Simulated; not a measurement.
# BaTe: optical spectrum from first principles

Wanted: where BaTe starts to absorb, how strongly, and its refractive index. The cell comes from an older database entry, whose edges can differ from later determinations, mostly by under a per cent.

Program: an electronic-structure code. Level of theory: DFT, PBE, plane-wave PAW, default files, scalar-relativistic, independent-particle optical response without local fields. Results are calculated unless marked as measured.

The database entry behind the starting cell differs from later determinations by our own check (about 2.5 % short), so it need not match the best structure at ambient conditions.

## Step 1: Set-up

The structure is cubic, space group Fm-3m (No. 225). The conventional cell has a = 6.820 Å, b = 6.820 Å, c = 6.820 Å, α = 90.00°, β = 90.00°, γ = 90.00°. Nearest to Ba lie 6 Te at 3.41 Å. Nearest to Te lie 6 Ba at 3.41 Å. Farther neighbours and most contacts between anions are not listed.

## Step 2: Ground state and bands

First the ground state: is it a metal or has it a gap?

This step: DFT, PBE, plane-wave PAW, default files, scalar-relativistic, ground state.

input.yaml reads:

```yaml
crystal:
  lattice:
    - [0.0, 3.41, 3.41]
    - [3.41, 0.0, 3.41]
    - [3.41, 3.41, 0.0]
  atoms:
    - { symbol: Ba, position: [0.0, 0.0, 0.0] }
    - { symbol: Te, position: [0.5, 0.5, 0.5] }
kpoints:
  mp_grid: { grid: [6, 6, 6] }
  band_path:
    path:
      - [[0.0, 0.0, 0.0], [0.5, 0.0, 0.5], [0.5, 0.25, 0.75], [0.375, 0.375, 0.75], [0.0, 0.0, 0.0], [0.5, 0.5, 0.5], [0.625, 0.25, 0.625], [0.5, 0.25, 0.75], [0.5, 0.5, 0.5], [0.375, 0.375, 0.75]]
      - [[0.625, 0.25, 0.625], [0.5, 0.0, 0.5]]
    npoints: 6
scf:
  occupations: { method: fermi_dirac, width: 0.05 }
  n_extra_bands: 6
hamiltonian:
  xc: pbe
  pseudopotentials: { kind: paw }
output:
  forces: true
  stress: true
  populations: true
  write_bands: true
  write_density: true
  write_potential: true
  elf: true
  volumetric_format: npy
```

Run with:

```sh
$ dft run input.yaml --threads 4 --pin off --max-ram 8192MiB --backend cpu --events-out ev --progress --plain --runs-dir out
```

Planned after this: spectrum; static response with local fields. Settings of the main run: response mesh 8×8×8, line width 0.15 eV, cutoff 420 eV, fixed occupations.

What does the calculation give for the gap on the path; least direct gap on the path; electronic dielectric constant ε∞, mean over x, y and z; and absorption onset, first axis?

Light drives vertical transitions, so the absorption sets in only above the least direct gap, 1.77 eV, apart from the broadening. At this level (PBE, independent particles) BaTe has ε∞ = 6.99 (6.39 with local fields) and n = 2.70 at 1550 nm; absorption sets in near 1.8 eV, and Im ε peaks at 5.1 eV. The gap is indirect (1.43 eV), so absorption without phonons can begin only at the direct gap of 1.77 eV.

```
gap on the path                                                                                                                                     : 1.43 eV
least direct gap on the path                                                                                                                        : 1.77 eV
electronic dielectric constant ε∞, mean over x, y and z (by symmetry where fewer were run) (independent particles)                                  : 6.99
absorption onset, first axis (α over 10⁴ cm⁻¹, or the direct gap if that lies higher)                                                               : 1.77 eV
main peak of Im epsilon, first axis                                                                                                                 : 5.15 eV
photocurrent from vertical transitions in a film 500 nm thick on a perfect mirror (two passes), AM1.5G, no front reflection, all carriers collected : 20.4 mA/cm²
electronic dielectric constant ε∞, mean over x, y and z (by symmetry where fewer were run) (static response with local fields)                      : 6.39
```

Lines 0.15 eV wide carry a tail of absorption under the direct gap, past the threshold already at 1.70 eV. Absorption passes 10⁴ cm⁻¹ from the direct gap on, 1.77 eV, inside the visible range. Distinct maxima of Im ε, read by a parabola through the highest points, lie at 5.15 eV (9.4), 11.22 eV (1.6) and 17.25 eV (2.6). The f-sum over the summed bands holds 20.1 of the cell's 26 electrons outside the frozen cores, 18 of which lie in bands more than 12 eV below the Fermi level, whose transitions come at higher energies. Up to 20 eV the strength has a mean oscillator energy of 6.5 eV, well above the main peak, so higher transitions carry much of it. With local fields and the functional's kernel the static response is 6.39 against 6.99 for independent particles (-9 %). In the base spectrum excitons and phonon-assisted transitions are missing, and so are local fields; PBE gaps are as a rule too small, which pulls the onset down and ε∞ up. In the base run ε includes the program's bounded estimate of what the bands above those summed add. Spin-orbit coupling is left out although heavy atoms are present.

Measured cost of this study's runs, whether or not they are used above (PBE, BaTe, 2 atoms, k-mesh 6×6×6, cutoff 420 eV), all on 4 threads of Intel Xeon 6975P-C (Granite Rapids), shared host:

| run | dense mesh | wall time |
| --- | --- | --- |
| SCF and bands | – | 2 s |
| SCF and optical response | 8×8×8 | 5.9 s |
| dielectric response | – | 6.6 s |

[Logs are printed without paths, hosts, clocks, repeated set-up lines and the standing remarks that a program may print on its own settings, such as how far it seeks lower states.]

[Hosts, paths, dates, database ids (printed as entryN), source tags and the programs' standing remarks are cut or masked in the printed files.]
